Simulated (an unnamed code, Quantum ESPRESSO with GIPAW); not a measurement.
**Shieldings and field gradients in GaCl3**

What would the 35Cl NMR spectrum of GaCl3 look like, and which site gives which line?

Program: Quantum ESPRESSO with GIPAW 8.0dev (patched build). Level of theory: DFT, PBEsol, plane-wave PAW (pslibrary 1.0.0 recipes), scalar-relativistic, GIPAW; a patched development version of the program. Results are calculated unless marked as measured.

This is a report of a sequence of runs, with most program output left out.

## 1. Set-up

The structure is monoclinic, space group C2/m (No. 12). Conventional cell: a = 12.093 Å, b = 6.976 Å, c = 7.274 Å, α = 90.00°, β = 124.67°, γ = 90.00°. Nearest to Ga lie 4 Cl at 2.11 to 2.31 Å. Nearest to Cl lie 1 Ga at 2.11 Å. Cl has 1 Ga at 2.13 Å nearest. Nearest to Cl lie 2 Ga at 2.31 Å. Farther neighbours and most contacts between anions are not listed.

As a file:

```cif
data_structure
_symmetry_space_group_name_H-M 'P 1'
_symmetry_Int_Tables_number 1
_cell_length_a 7.1828
_cell_length_b 7.1828
_cell_length_c 7.2735
_cell_angle_alpha 122.258
_cell_angle_beta 122.258
_cell_angle_gamma 58.106
_cell_volume 252.33
loop_
_atom_site_label
_atom_site_type_symbol
_atom_site_fract_x
_atom_site_fract_y
_atom_site_fract_z
_atom_site_occupancy
Ga1 Ga 0.65750 0.65750 0.22734 1
Ga2 Ga 0.34250 0.34250 0.77266 1
Cl3 Cl 0.81022 0.81022 0.18727 1
Cl4 Cl 0.18978 0.18978 0.81273 1
Cl5 Cl 0.70033 0.70033 0.55908 1
Cl6 Cl 0.29967 0.29967 0.44092 1
Cl7 Cl 0.73447 0.26553 0.00000 1
Cl8 Cl 0.26553 0.73447 0.00000 1
```

The cell is an entry of the Crystallography Open Database; it need not be the form that is stable at ambient conditions.

This structure had its atoms and cell relaxed beforehand (DFT, PBEsol, plane-wave PAW, default files (PAW set soft_2), scalar-relativistic, the unnamed code), starting from the database entry, since shieldings follow bond lengths closely.

## 2. Ground state

First the ground state. The response equations take the occupied wavefunctions as exact, so conv_thr is set much tighter than for an energy. No empty states are asked for: the response is solved without them. The mesh has a spacing of 0.37 Å⁻¹ at most. The PAW files were made with ld1.x from the pslibrary 1.0.0 recipes, with GIPAW reconstruction switched on.

File scf.in:

```
&control
  calculation = 'scf'
  prefix = 'x'
  outdir = './tmp/'
  pseudo_dir = './'
/
&system
  ibrav = 0
  nat = 8
  ntyp = 2
  ecutwfc = 70
  ecutrho = 420
  nbnd = 34
/
&electrons
  conv_thr = 1.0d-10
  mixing_beta = 0.7
  electron_maxstep = 100
/
ATOMIC_SPECIES
  Ga 69.723 Ga.pbesol-dn-kjpaw_psl.1.0.0-gipaw.UPF
  Cl 35.450 Cl.pbesol-n-kjpaw_psl.1.0.0-gipaw.UPF
CELL_PARAMETERS angstrom
  6.27869410 -3.48808367 -0.06286173
  6.27869410 3.48808367 -0.06286173
  -4.38299252 -0.00000000 5.80460006
ATOMIC_POSITIONS crystal
  Ga 0.65750158 0.65750158 0.22733701
  Ga 0.34249842 0.34249842 0.77266299
  Cl 0.81022054 0.81022054 0.18726525
  Cl 0.18977946 0.18977946 0.81273475
  Cl 0.70032819 0.70032819 0.55907747
  Cl 0.29967181 0.29967181 0.44092253
  Cl 0.73446989 0.26553011 0.00000000
  Cl 0.26553011 0.73446989 0.00000000
K_POINTS automatic
  3 3 3 0 0 0
```

Run with:

```console
$ mpirun -np 4 pw.x -nk 4 -in scf.in > scf.out
```

It converged in 20 cycles to an estimated accuracy of 8e-11 Ry, on 10 irreducible k-points.

## 3. Magnetic response

A uniform field breaks periodicity, so gipaw.x applies it as a wave of small q and takes the limit. It solves for the first-order states, builds the induced current and gets the field at each nucleus by Biot–Savart; the PAW spheres add what the smooth waves miss near the nuclei. pawproj makes the reconstruction use the PAW data sets' own projectors.

File nmr.in:

```
&inputgipaw
  job = 'nmr'
  prefix = 'x'
  tmp_dir = './tmp/'
  restart_mode = 'from_scratch'
  verbosity = 'low'
  q_gipaw = 0.01
  spline_ps = .true.
  conv_threshold = 1.0d-14
  use_nmr_macroscopic_shape = .false.
  pawproj(1) = .true.
  pawproj(2) = .true.
/
```

Run with:

```console
$ mpirun -np 4 gipaw.x -in nmr.in > nmr.out
```

The f-sum rule is met to 0.010 of 57.8 (0.02 %). Converged shieldings require that this miss be small, but a small miss does not prove them. This build smooths some augmentation functions of the files as it reads them, which, it says, moves results; by how much was not measured here.

From the symmetric part of each tensor, with principal values σ11 ≤ σ22 ≤ σ33: σ_iso is their mean, the span is σ33 − σ11 and the skew 3(σ_iso − σ22)/span. (gipaw.x prints an anisotropy in another convention.)

```
 site  atom no.  atoms in cell  σ_iso (ppm)  span (ppm)   skew
   Ga         1              2         1409         566   0.54
Cl(1)         3              2        746.2       301.0   0.84
Cl(2)         5              2        735.9       284.3   0.77
Cl(3)         7              2        605.2       334.3  -0.81
```

The macroscopic shape term is switched off. For a spherical sample the valence susceptibility of this run would add about 5 ppm to every site, a rough estimate, since the susceptibility converges slowly and lacks part of the PAW terms. Differences within the crystal don't depend on it, but shieldings of different compounds can't be compared to better than a few ppm without it.

In this run the largest span is that of Ga (site symmetry m), with principal values 1177, 1307 and 1744 ppm. On Cl(1) the most shielded direction lies along its short bond to Ga: a field along the bond can't mix the bonding orbital with those across it, so the paramagnetic term is smallest there. On Cl(2) the most shielded direction lies along its short bond to Ga: a field along the bond can't mix the bonding orbital with those across it, so the paramagnetic term is smallest there.

How the isotropic values are made up (ppm). The core part is that of the free atom's core; bare is the current of the smooth valence states; the last two are what the PAW spheres add to the diamagnetic and the paramagnetic current:

```
 site    core    bare  reconstruction, dia  reconstruction, para
   Ga  2361.9  -202.5                255.9               -1005.9
Cl(1)  1049.9    65.0                 -8.1                -360.6
Cl(2)  1049.9    64.0                 -8.1                -369.8
Cl(3)  1049.9    49.5                 -8.2                -486.0
```

## 4. Electric field gradients

35Cl and 71Ga have a quadrupole moment, which couples to the field gradient and broadens the lines. The gradient is a property of the ground-state density and needs no response; it is taken from a second code that counts the whole PAW charge. C_Q = eQV_zz/h, with Q = -0.08112 barn for 35Cl, 0.107 barn for 71Ga.

This step: DFT, PBEsol, plane-wave PAW, default files (PAW set soft_2), scalar-relativistic, field gradients (unnamed code), on the same atoms.

File input.yaml:

```yaml
crystal:
  lattice:
    - [6.2786941044, -3.4880836698, -0.0628617268]
    - [6.2786941044, 3.4880836698, -0.0628617268]
    - [-4.3829925164, 0.0, 5.804600061]
  atoms:
    - { symbol: Ga, position: [0.6575015821, 0.6575015821, 0.2273370136] }
    - { symbol: Ga, position: [0.3424984179, 0.3424984179, 0.7726629864] }
    - { symbol: Cl, position: [0.8102205424, 0.8102205424, 0.1872652531] }
    - { symbol: Cl, position: [0.1897794576, 0.1897794576, 0.8127347469] }
    - { symbol: Cl, position: [0.7003281873, 0.7003281873, 0.5590774664] }
    - { symbol: Cl, position: [0.2996718127, 0.2996718127, 0.4409225336] }
    - { symbol: Cl, position: [0.7344698942, 0.2655301058, 0.0] }
    - { symbol: Cl, position: [0.2655301058, 0.7344698942, 0.0] }
kpoints:
  mp_grid: { grid: [3, 3, 3] }
scf:
  occupations: { method: fixed }
hamiltonian:
  xc: pbesol
output:
  forces: false
  stress: false
  efg: { quadrupole_moments_barn: { Ga: 0.107, Cl: -0.08112 } }
```

Run with:

```console
$ dft run input.yaml --threads 4 --pin off --max-ram 8192MiB --backend cpu --events-out ev --progress --plain --runs-dir out
```

It took 2 s on 4 threads; peak memory 0.63 GiB; 6.5 s of CPU time.

The same from gipaw.x, job efg, which warns that it leaves out the neighbours' augmentation charge. V_zz in 10²¹ V/m²:

```
 site  unnamed  gipaw.x  η_Q, first  η_Q, second
   Ga  -10.447  -10.436        0.82         0.74
Cl(1)   22.882   24.988        0.04         0.04
Cl(2)   21.433   23.244        0.11         0.13
Cl(3)  -16.207  -17.840        0.40         0.36
```

Among gradients over 0.05 the ratio is farthest from one on Cl(3), by 10 %; the first column is used below.

The coupling of 35Cl on Cl(1) (spin 3/2, C_Q -44.88 MHz) is strong: ν_Q = 3C_Q/[2I(2I−1)] reaches 57 % of the Zeeman splitting at 9.4 T. Second-order theory fails there; such lines are recorded static at high field, or by NQR.

## 5. From shieldings to shifts

A shielding is counted from the bare nucleus and a shift from a reference compound, with the opposite sign. A fitted line does better than one reference, as its slope takes up part of the functional's error.

Reference lines, from the same functional and files: 35Cl: δ = (909.6 − σ) / 1.084, zero at aqueous Cl-, fitted to 5 measured values, from AlCl3, CuCl, KCl, LiCl and NaCl, with a scatter of 4.3 ppm r.m.s., with σ taken with the shape term of a sphere (5.4 ppm here). Kinds of site that fitted badly were split off after the misses were seen, so the scatter is that of the points kept.

Covalently bonded atoms count as neighbours within 1.18 times the sum of their radii. Otherwise a cation's neighbours lie within 1.2 times its shortest bond (1.3 for large cations, each anion's radius taken off where they differ), and an anion's are the cations that count it.

```
 site  atom no.  atoms in cell  surroundings     bonds (Å)  δ_iso (ppm)  C_Q (MHz)   η_Q
   Ga         1              2         GaCl4  2.11 to 2.31            -      -27.0  0.82
Cl(1)         3              2   bound to Ga         2.108        145.8      -44.9  0.04
Cl(2)         5              2   bound to Ga         2.128        155.2      -42.0  0.11
Cl(3)         7              2  bound to Ga2         2.308        275.9       31.8  0.40
```

By surroundings the Cl shifts are 1-coordinate: 145.8 to 155.2; 2-coordinate: 275.9 ppm.

Simulated spectrum: 71Ga static powder, 11.7 T (152.3 MHz), central transition to second order, lines broadened by 147 ppm; the axis counts ppm from the isotropic position of Ga, as −Δσ; rigid lattice, with dipolar and J couplings and satellite transitions left out.

offset (ppm), intensity and a bar:
```
     3377       0.00 
     3095       0.00 
     2813       0.00 
     2530       0.08 ##
     2270       0.25 ########
     1988       0.27 ########
     1705       0.29 #########
     1445       0.32 ##########
     1163       0.36 ###########
      880       0.67 ####################
      620       0.94 ############################
      338       0.66 ####################
       56       0.72 ######################
     -227       0.76 #######################
     -487       0.85 #########################
     -639       1.00 ##############################
     -769       0.85 ##########################
    -1052       0.66 ####################
    -1312       0.59 ##################
    -1594       0.51 ###############
    -1877       0.47 ##############
    -2137       0.45 #############
    -2419       0.42 #############
    -2702       0.39 ############
    -2984       0.37 ###########
    -3244       0.36 ###########
    -3526       0.34 ##########
    -3809       0.33 ##########
    -4069       0.31 #########
    -4351       0.30 #########
    -4634       0.29 #########
    -4894       0.06 ##
    -5176       0.00 
    -5459       0.00 
    -5719       0.00
```

Most prominent maxima (ppm: height): 620: 0.94, -639: 1.00.

## 6. A run with a fault

One more run, with a slip of the kind that is easily made.

nmr.in, as its differences from that of step 3:

```diff
@@ -1,3 +1,3 @@
 &inputgipaw
-  job = 'nmr'
+  job = 'cs'
   prefix = 'x'
```

Run with:

```console
$ mpirun -np 4 gipaw.x -in nmr.in > nmr.out
```

The program stopped with an error: Error in routine gipaw_main: wrong or undefined job in input. The fault: an unknown job. 

## 7. Outcome

```json
{
  "35Cl shift": "275.9, 155.2, 145.8 ppm",
  "35Cl size of C_Q": "31.79, 42.04, 44.88 MHz",
  "71Ga shielding without shape term": "1409 ppm",
  "71Ga size of C_Q": "27.03 MHz"
}
```

35Cl has 3 sites, in the ratio 1:1:1: Cl(3) (bound to Ga2) at a shift of 275.9, Cl(2) (bound to Ga) at a shift of 155.2 and Cl(1) (bound to Ga) at a shift of 145.8 ppm. No sound run at another cutoff or mesh is at hand, so convergence rests on the f-sum rule and on experience with these files. This build of gipaw.x prints that it is not audited and that its numbers are no references by themselves. It also reports spline_ps as false although the input sets it; why was not traced.

[Logs are printed without paths, hosts, clocks, repeated set-up lines and the standing remarks that a program may print on its own settings, such as how far it seeks lower states.]

[Hosts, paths, dates, database ids (printed as entryN), source tags and the programs' standing remarks are cut or masked in the printed files.]

[Where no reference line passes its bar on scatter, no shift is given, so a measured shift of this compound may stand uncompared.]
